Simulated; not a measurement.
# Angle-resolved view of monolayer ZrS3, part 2 of 3

Aim: the bands that angle-resolved photoemission would see on monolayer ZrS3, and the vacuum level.

DFT, PBEsol, plane-wave PAW, default files, scalar-relativistic.

So far: Set-up; Relaxation.

## 2. Relaxation (continued)

The steps of the relaxation:

```
step  energy less that of the first step (eV)  largest force component (eV/Å)  pressure (GPa)  volume (Å³)
   1                                   0.0000                          0.2665           -1.70       395.44
   2                                   0.1805                          0.7821            2.31       369.43
   3                                  -0.1554                          0.0812           -0.23       377.36
   4                                  -0.1607                          0.0470            0.06       375.02
   5                                  -0.1610                          0.0039            0.00       375.16
  6*                                  -0.1603                          0.0039            0.00       375.16
```

Relaxation steps marked * repeat the geometry before them on a plane-wave basis chosen anew for their cell, so energy and pressure can jump there. Relaxation step 2 was tried and not accepted.

The run keeps the 4 symmetry operations that it works with, so distortions that break them were not tested.

```
cell as run  before  after  change
      a (Å)   5.178  5.025  -3.0 %
      b (Å)   3.652  3.570  -2.2 %
```

The atoms that moved most (Å, along periodic axes as changes of fractional coordinates times the final cell, across vacuum about the mean position):

```
atom      dx     dy      dz  length
  S8   0.042  0.000   0.031   0.052
  S1  -0.042  0.000  -0.031   0.052
  S7  -0.041  0.000   0.029   0.050
  S2   0.041  0.000  -0.029   0.050
 Zr3   0.000  0.000  -0.012   0.012
 Zr6   0.000  0.000   0.012   0.012
  S5   0.000  0.000  -0.012   0.012
  S4   0.000  0.000   0.012   0.012
```

A gap read on the k-mesh alone can miss the band edges.

This step gave:

```yaml
free_energy: -13578.9372 eV
fermi_energy: 0.4870 eV
symmetry_operations: 4
pressure: -0.003005 GPa
gap_on_the_k_mesh: 0.9183 eV
ionisation_potential_upper_face: 5.882 eV
upper_vacuum_level_less_the_lowest_empty_level_kohn_sham_affinity: 4.964 eV
ionisation_potential_lower_face: 5.882 eV
```

The relaxation ends with a largest force component of 0.0039 eV/Å.

## 3. Bands by layer

The main run: bands along the zone's path, the projected DOS and the planar potential.

File input.yaml:

```yaml
crystal:
  lattice:
    - [5.0251142762, 0.0, 0.0]
    - [0.0, 3.5700927453, 0.0]
    - [0.0, 0.0, 20.9120110882]
  atoms:
    - { symbol: S, position: [0.9282913805, 0.25, 0.6398653991] }
    - { symbol: S, position: [0.3424196912, 0.25, 0.639821199] }
    - { symbol: Zr, position: [0.1352709783, 0.75, 0.5656226167] }
    - { symbol: S, position: [0.6352797981, 0.75, 0.5235928288] }
    - { symbol: S, position: [0.1352674129, 0.25, 0.4764071712] }
    - { symbol: Zr, position: [0.6352762327, 0.25, 0.4343773833] }
    - { symbol: S, position: [0.4281275198, 0.75, 0.360178801] }
    - { symbol: S, position: [0.8422558305, 0.75, 0.3601346009] }
kpoints:
  mp_grid: { grid: [6, 8, 1] }
scf:
  occupations: { method: fermi_dirac, width: 0.02 }
  n_extra_bands: 8
hamiltonian:
  xc: pbesol
  pseudopotentials: { kind: paw }
output:
  forces: true
  write_potential: true
  volumetric_format: []
  efg: { contact_densities: true }
  dos:
    projected: true
    de: 0.05
    e_range: [-30, 12]
    method: { smearing: { sigma: 0.12, scheme: gaussian } }
  eigenstates:
    kpoints:
      - [0.5, 0.0, 0.0]
      - [0.45, 0.0, 0.0]
      - [0.4, 0.0, 0.0]
      - [0.35, 0.0, 0.0]
      - [0.3, 0.0, 0.0]
      - [0.25, 0.0, 0.0]
      # [... 40 more points ...]
      - [0.5, 0.07142857, 0.0]
      - [0.5, 0.03571429, 0.0]
    e_range: [-8.0, 6.0]
    unfold:
      supercell_matrix: [[1, 0, 0], [0, 1, 0], [0, 0, 1]]
      layers:
        axis: 3
        edges: [0.167368, 0.429323, 0.570677, 0.571155, 0.832632]
```

Launch:

```sh
dft run input.yaml --threads 2 --pin off --max-ram 4096MiB --backend cpu --events-out ev --progress --plain --runs-dir out
```

Numbers of over 12 decimals in the logs are rounded to 6 here.

What it wrote:

```text
[...]
Zr: output.efg is read without spin–orbit coupling, which moves field gradients at and beside such atoms by some per cent and up to a factor of two; PAW files take it under magnetization.noncollinear and magnetization.spin_orbit
[...]
Crystal: 8 atoms, lattice volume = 375.164 Å³
Basis set: ecut = 420 eV, 7303 PW (Γ), exchange–correlation on 72×48×288 points (8 copies of the dense FFT grid, shifted against one another)
Bands: 38, of which v1, the nominal top of the filled ones, is band 30 counted from 1 (29 counted from 0)
Symmetry: 4 space group operations
[...]
k-points: 20 of 48
[...]
SCF iter   1: F=—  HF=-13576.930477 eV  |F-HF|=—  |Δ(HF+E_count)|=         —  Δρ=4.52e-3  dr2=2.41e-1  ethr=1.77e-3  ⟨swp⟩=8.6  Hψ=3881  notcnv=0  defer=1
[...]
SCF iter   8: F=-13576.903304 eV  HF=-13576.903304 eV  |F-HF|=1.68e-8  |Δ(HF+E_count)|=   2.52e-7  Δρ=2.23e-6  dr2=2.85e-8  ethr=1.67e-10  ⟨swp⟩=18.4  Hψ=6388  notcnv=0
SCF 1 converged in 8 iterations: F = -13576.903304 eV  dr2 = 2.85e-8
[...]
NSCF: frozen V_eff on 48 k-points
[...]
SCF converged after 8 iterations
Free energy (F): -13576.903304 eV
[...]
Internal energy: -13576.903304 eV  (E = F + TS)
E sigma→0 (E₀):  -13576.903304 eV
Fermi energy:    0.494961 eV
[...]
--- Forces (eV/Å), atoms counted from 1 ---
  atom   1  S     -0.03144605     0.00000000     0.08102723
  atom   2  S      0.03129167     0.00000000     0.08175863
  atom   3  Zr     0.00019125     0.00000000     0.05649961
  atom   4  S     -0.00006881     0.00000000     0.01920526
  atom   5  S      0.00006881     0.00000000    -0.01920526
  atom   6  Zr    -0.00019125     0.00000000    -0.05649961
  atom   7  S     -0.03129167     0.00000000    -0.08175863
  atom   8  S      0.03144605     0.00000000    -0.08102723
  max |Σ_I F_I| component: 1.39e-17 eV/Å
--- PAW observables at the nuclei: V_zz in 10²¹ V/m², potentials from the cell's mean, atoms counted from 1 ---
  atom   1  S  V_zz =   +22.417294   η = 0.0964   by run symmetry: allowed
            electrostatic potential = -1625.396308 V   contact ρ = 19705.248300 e/Å³
  atom   2  S  V_zz =   +22.413805   η = 0.0964   by run symmetry: allowed
            electrostatic potential = -1625.396192 V   contact ρ = 19705.245714 e/Å³
  atom   3  Zr V_zz =    -1.728277   η = 0.4611   by run symmetry: allowed
            electrostatic potential = -5913.276970 V   contact ρ = 489709.404681 e/Å³
  atom   4  S  V_zz =    -1.599816   η = 0.6583   by run symmetry: allowed
            electrostatic potential = -1626.422436 V   contact ρ = 19698.562256 e/Å³
  atom   5  S  V_zz =    -1.599816   η = 0.6583   by run symmetry: allowed
            electrostatic potential = -1626.422436 V   contact ρ = 19698.562256 e/Å³
  atom   6  Zr V_zz =    -1.728277   η = 0.4611   by run symmetry: allowed
            electrostatic potential = -5913.276970 V   contact ρ = 489709.404681 e/Å³
  atom   7  S  V_zz =   +22.413805   η = 0.0964   by run symmetry: allowed
            electrostatic potential = -1625.396192 V   contact ρ = 19705.245714 e/Å³
  atom   8  S  V_zz =   +22.417294   η = 0.0964   by run symmetry: allowed
            electrostatic potential = -1625.396308 V   contact ρ = 19705.248300 e/Å³
--- Band table (eV; the first three rows and the last of 20) ---
  k-point 0: bands = [... 26 lower, -0.4051, -0.3449, -0.1306, -0.0562, 0.9380, 1.5286, 3.5158, 3.5809, ... 4 higher]
  k-point 1: bands = [... 26 lower, -0.6858, -0.5385, -0.3782, -0.3294, 1.3984, 2.0156, 3.4711, 3.7347, ... 4 higher]
  k-point 2: bands = [... 26 lower, -1.1352, -1.0598, -0.6381, -0.5985, 2.2435, 2.6389, 3.6407, 3.7172, ... 4 higher]
  k-point 19: bands = [... 26 lower, -1.6201, -1.6201, -1.0705, -1.0705, 1.5438, 1.5438, 3.2657, 3.2657, ... 4 higher]
```

Wall time 31 s (2 threads of Arm Neoverse V1, shared host); peak memory 0.8 GiB; 60 s of CPU time.

Reading the cycles: dr2 is the Hartree energy of the density residual (eV), the measure of convergence; HF is the Harris–Foulkes estimate of the energy, which meets the free energy F at convergence.

Numbers from this step:

```yaml
free_energy: -13576.9033 eV
fermi_energy: 0.4950 eV
gap_on_the_k_mesh: 0.9001 eV
zero_of_energy: valence-band maximum
share_of_occupied_states_in_no_projected_shell: 0.0075 of the occupied states in the window
ionisation_potential_upper_face: 5.867 eV
upper_vacuum_level_less_the_lowest_empty_level_kohn_sham_affinity: 4.966 eV
ionisation_potential_lower_face: 5.867 eV
```

A(k,E), total over k along the path and E. Zero: valence-band maximum.

Ten even steps from '0' (0.0 eV⁻¹) to '9' (7.3 eV⁻¹), each cell a mean:
```
012354533432367666436797444410
442420000003420025641013520244
003100000232000000230000034000
122000012210000000022000001521
865432212000000000003555445568
000122210000000000000000000000
000000000000000000000000000000
433445651000000000000000000014
457679899754322100000000014664
101442235774223355645555896311
434411000149976564554455212344
664222220001334454555554545566
532222224410021000002331442456
232100000134448998788889754212
545544454322231011366655555886
234442222565555555754544455221
533212222444421004200001543445
012432222100134596544443000000
000143222333444410000000000000
000001223111000000000000000000
000000000000000000000000000000
000000000000000000000000000000
```
Columns: k along the path (Å⁻¹) from 0 to 3.01; rows upwards: E (eV) from -7.24 to 3.58.

A(k,E), top over k along the path and E. Zero: valence-band maximum.

Values in eV⁻¹, 12 rows by 16 columns, each cell a mean:
```
0.53 0.74 0.75 0.53 0.37 0.44 0.67 0.79 0.80 1.25 0.73 0.84 0.97 0.65 0.65 0.54
0.26 0.69 0.05 0.03 0.21 0.45 0.16 0.02 0.02 0.22 0.76 0.06 0.06 0.34 0.50 0.11
1.27 0.60 0.54 0.43 0.36 0.08 0.01 0.01 0.01 0.02 0.36 1.05 1.06 0.87 1.08 1.32
0.09 0.15 0.22 0.19 0.06 0.03 0.02 0.02 0.02 0.02 0.02 0.03 0.03 0.04 0.05 0.08
1.39 1.47 1.67 1.87 1.57 1.02 0.71 0.56 0.37 0.16 0.12 0.07 0.10 0.40 1.11 1.30
0.47 0.63 0.46 0.29 0.54 1.10 1.18 0.79 0.76 0.92 1.01 1.19 1.12 1.06 0.64 0.51
1.19 0.55 0.31 0.30 0.30 0.13 0.29 0.64 0.80 0.77 0.54 0.59 0.56 1.12 1.09 1.43
0.92 0.91 0.86 0.85 0.67 0.60 0.46 0.76 0.93 1.21 2.20 2.66 2.37 1.41 1.03 0.88
0.88 1.03 0.63 0.54 0.74 1.25 1.21 0.66 0.62 1.13 0.84 0.79 0.71 1.36 1.38 0.76
0.45 0.66 0.75 0.41 0.43 0.35 0.73 1.23 1.70 1.16 0.58 0.49 0.45 0.13 0.14 0.52
0.02 0.03 0.52 0.87 0.95 0.85 0.74 0.54 0.22 0.03 0.03 0.03 0.02 0.01 0.01 0.01
0.01 0.01 0.01 0.03 0.02 0.02 0.02 0.02 0.01 0.01 0.01 0.01 0.01 0.01 0.01 0.01
```
Columns: k along the path (Å⁻¹) from 0 to 3.01; rows upwards: E (eV) from -7.24 to 3.58.

A(k,E), middle over k along the path and E. Zero: valence-band maximum.

Ten even steps from '0' (0.0 eV⁻¹) to '9' (4.3 eV⁻¹), each cell a mean:
```
001133432322255554336786334300
332210000002310024431013410233
001000000131000000100000033000
010000012210000000000000000420
444322212000000000000000000124
000111210000000000000000000000
000000000000000000000000000000
222234641000000000000000000002
222233346421111000000000002332
001341124652111123433333564100
434411000147767675554444112344
565222330001211112356664433345
422222225510032000000000221244
111000000144438986421112111101
212211111001331001123333345543
111320000234434444433322222111
311013343321000001100001443333
011111111000000022234432000000
000110000000000000000000000000
000000000000000000000000000000
000000000000000000000000000000
000000000000000000000000000000
```
Columns: k along the path (Å⁻¹) from 0 to 3.01; rows upwards: E (eV) from -7.24 to 3.58.

Peaks of A(k,E) at the labelled points: for each region the eleven nearest the zero at most, each over 6 % of that point's highest, and the highest may be left out; weight and spread sum the levels within three half widths or 0.3 eV, so near peaks share levels. Peaks of the spectral function, the first 40 of 113 rows:

```
point  weight on  E (eV)  A (1/eV)  weight near the peak  rms spread of levels (eV)
    X      total   -3.76     12.92                     2                          0
    X      total   -3.34     12.98                     2                          0
    X      total   -2.44     13.16                     4                       0.13
    X      total   -2.18     13.25                     4                       0.13
    X      total   -1.74     12.68                     2                      0.001
    X      total   -0.78     12.63                     2                          0
    X      total   -0.26     12.48                     2                          0
    X      total    1.26     13.14                     4                      0.146
    X      total    1.54     12.68                     4                      0.146
    X      total    2.88     12.34                     2                          0
    X        top   -3.76     4.042                 0.624                          0
    X        top   -3.34     4.956                 0.767                          0
    X        top   -2.44     3.765                 1.123                       0.13
    X        top   -2.18     3.648                 1.123                       0.13
    X        top   -1.74     2.932                 0.459                      0.001
    X        top   -0.78     4.714                 0.748                          0
    X        top   -0.26     4.267                 0.683                          0
    X        top    1.26     5.174                 1.379                      0.144
    X        top    1.54     3.748                 1.379                      0.144
    X        top    2.88     3.358                 0.544                          0
    X     middle   -3.76     4.812                 0.748                          0
    X     middle   -3.34     3.064                 0.465                          0
    X     middle   -2.44     5.611                 1.747                       0.13
    X     middle   -2.18     5.919                 1.747                       0.13
    X     middle   -1.74     6.791                 1.077                      0.001
    X     middle   -0.78     3.189                 0.501                          0
    X     middle   -0.26     3.937                 0.631                          0
    X     middle    1.26     2.766                 1.232                      0.137
    X     middle    1.54     5.144                 1.232                      0.137
    X     middle    2.88     5.592                 0.907                          0
    Γ      total   -3.46     9.548                     2                       0.03
    Γ      total   -2.52     6.453                     1                          0
    Γ      total   -2.02     6.514                     1                          0
    Γ      total   -1.26     6.485                     1                          0
    Γ      total   -0.64     8.006                     4                      0.095
    Γ      total    -0.5      10.4                     4                      0.095
    Γ      total   -0.44     11.68                     5                      0.156
    Γ      total   -0.16     9.242                     4                      0.145
    Γ      total    -0.1     9.044                     3                      0.122
    Γ      total     0.9     6.473                     1                          0
```

The DOS has structure finer than the step of the table below, so its rows give means over 1 eV, whole bins alone (the curve runs from -28.6 to 3.28 eV). Peaks (eV: height): total -26.6: 27.7, -14.6: 8.83, -4.0: 10.5, -1.0: 10.5; S 3p -4.0: 8.39, -3.6: 6.21, -1.6: 5.52, -1.0: 8.34; S 3s -14.6: 6.61, -11.5: 4.40, -10.7: 4.00, -10.2: 3.73; Zr 4d -0.9: 1.99, 1.5: 1.69, 1.9: 1.75, 2.6: 2.19; Zr 5s -14.7: 0.696, -12.4: 0.355, -4.9: 0.503, -4.5: 0.253.

* holds the states left over by the projection beside any projected weight of its own. Table of DOS by E, zero at the valence-band maximum; means over each step; values in states/eV/cell:

```
E (eV)   total     S 3p     S 3s    Zr 4d    Zr 5s   Zr 5p*  Zr 4p
   -28       0        0        0        0        0        0      0
   -27    6.96    0.135   0.0556  0.00737  0.00990        0   6.75
   -26    5.04   0.0762   0.0180  0.00320  0.00327        0   4.94
   -25       0        0        0        0        0        0      0
   -24       0        0        0        0        0        0      0
   -23       0        0        0        0        0        0      0
   -22       0        0        0        0        0        0      0
   -21       0        0        0        0        0        0      0
   -20       0        0        0        0        0        0      0
   -19       0        0        0        0        0        0      0
   -18       0        0        0        0        0        0      0
   -17       0        0        0        0        0        0      0
   -16       0        0        0        0        0        0      0
   -15    3.07    0.339     2.28    0.125    0.269   0.0457      0
   -14   0.929    0.126    0.695   0.0646   0.0230   0.0164      0
   -13   0.231  0.00769    0.171  0.00694   0.0406  0.00408      0
   -12    3.16   0.0950     2.53    0.279    0.211   0.0477      0
   -11    2.55    0.251     2.04    0.241  0.00439   0.0106      0
   -10    2.06    0.154     1.76    0.141   1.6e-4  0.00868      0
    -9  1.1e-4        0   1.0e-4   8.9e-6        0        0      0
    -8       0        0        0        0        0        0      0
    -7       0        0        0        0        0        0      0
    -6   0.668    0.557   0.0489   0.0392   0.0154  0.00745      0
    -5    3.93     3.01    0.228    0.369    0.271   0.0575      0
    -4    7.62     5.83    0.352     1.13    0.126    0.176      0
    -3    5.50     4.19    0.178    0.998   0.0259    0.108      0
    -2    5.46     4.34   0.0651    0.929   0.0297   0.0959      0
    -1    7.43     5.94   0.0791     1.24   0.0494    0.123      0
     0    1.40     1.14  0.00998    0.228  0.00480   0.0187      0
     1    1.00    0.461   0.0454    0.426   0.0141   0.0537      0
     2    2.78     1.34   0.0877     1.18   0.0129    0.159      0
```

Sums over each group's atoms; a table of it gives point samples, which can step over narrow peaks. The DOS of the group by E, zero at the valence-band maximum; 7 of 14 lines; values in states/eV:

```
E (eV)  layer 1: S 3p  other layers: S 3p  layer 3: S 3p  inner group: S 3p  layer 2: Zr 4d  inner group: Zr 4d  layer 1: S 3s
   -28              0                   0              0                  0               0                   0              0
   -26         6.8e-4              6.8e-4        0.00115            0.00115          6.5e-5              6.5e-5         1.7e-4
   -24              0                   0              0                  0               0                   0              0
   -22              0                   0              0                  0               0                   0              0
   -20              0                   0              0                  0               0                   0              0
   -18              0                   0              0                  0               0                   0              0
   -16              0                   0              0                  0               0                   0              0
   -14        0.00162             0.00162         4.9e-6             4.9e-6          8.4e-4              8.4e-4        0.00792
   -12         0.0292              0.0292         0.0214             0.0214          0.0948              0.0948         0.0596
   -10         0.0849              0.0849        0.00393            0.00393          0.0956              0.0956           1.22
    -8              0                   0              0                  0               0                   0              0
    -6          0.190               0.190         0.0232             0.0232          0.0188              0.0188         0.0172
    -4           2.52                2.52           1.02               1.02           0.580               0.580          0.114
    -2           1.13                1.13          0.905              0.905           0.456               0.456         0.0217
     0          0.136               0.136          0.155              0.155          0.0411              0.0411         2.7e-4
     2          0.369               0.369         0.0731             0.0731           0.602               0.602         0.0131
```

Simulated valence spectra by photon energy, shown to 13 eV, since a deeper line would dwarf them at some energies; the 100 % can be that line's tail at the edge; this run's widths, added to any smearing of the DOS itself: Gaussian 0.35 eV, Lorentzian 0.1 eV plus 0.08 an eV of depth. Intensity against binding energy, zero at the valence-band maximum; values in % of the maximum within 13 eV:

```
binding energy (eV)  100 eV  900 eV  1486.7 eV  8047.8 eV
                 -1    2.05    2.53       2.90       1.48
                  0    16.2    16.0       15.9       4.12
                  1    98.3    98.0       96.0       21.9
                  2    64.2    65.5       64.6       15.6
                  3    67.9    71.6       72.9       22.5
                  4    87.5    88.0       90.7       32.4
                  5    49.9    48.8       52.2       25.4
                  6    14.3    14.7       16.5       9.14
                  7    4.20    6.06       7.88       6.08
                  8    3.83    6.91       9.72       8.73
                  9    7.24    14.1       20.5       19.8
                 10    27.9    54.1       79.3       78.4
                 11    32.5    65.7       96.1       94.9
                 12    27.6    60.5       89.4       90.5
```

(Continued in part 3 of 3.)

[Logs are printed without paths, hosts, clocks, repeated set-up lines and the standing remarks that a program may print on its own settings, such as how far it seeks lower states.]

[Hosts, paths, dates, database ids (printed as entryN), source tags and the programs' standing remarks are cut or masked in the printed files.]

[Maps of the electrostatic potential energy from the program leave out the sawtooth potential of an applied field or a dipole correction, so their vacuum need not be flat; work functions include it.]
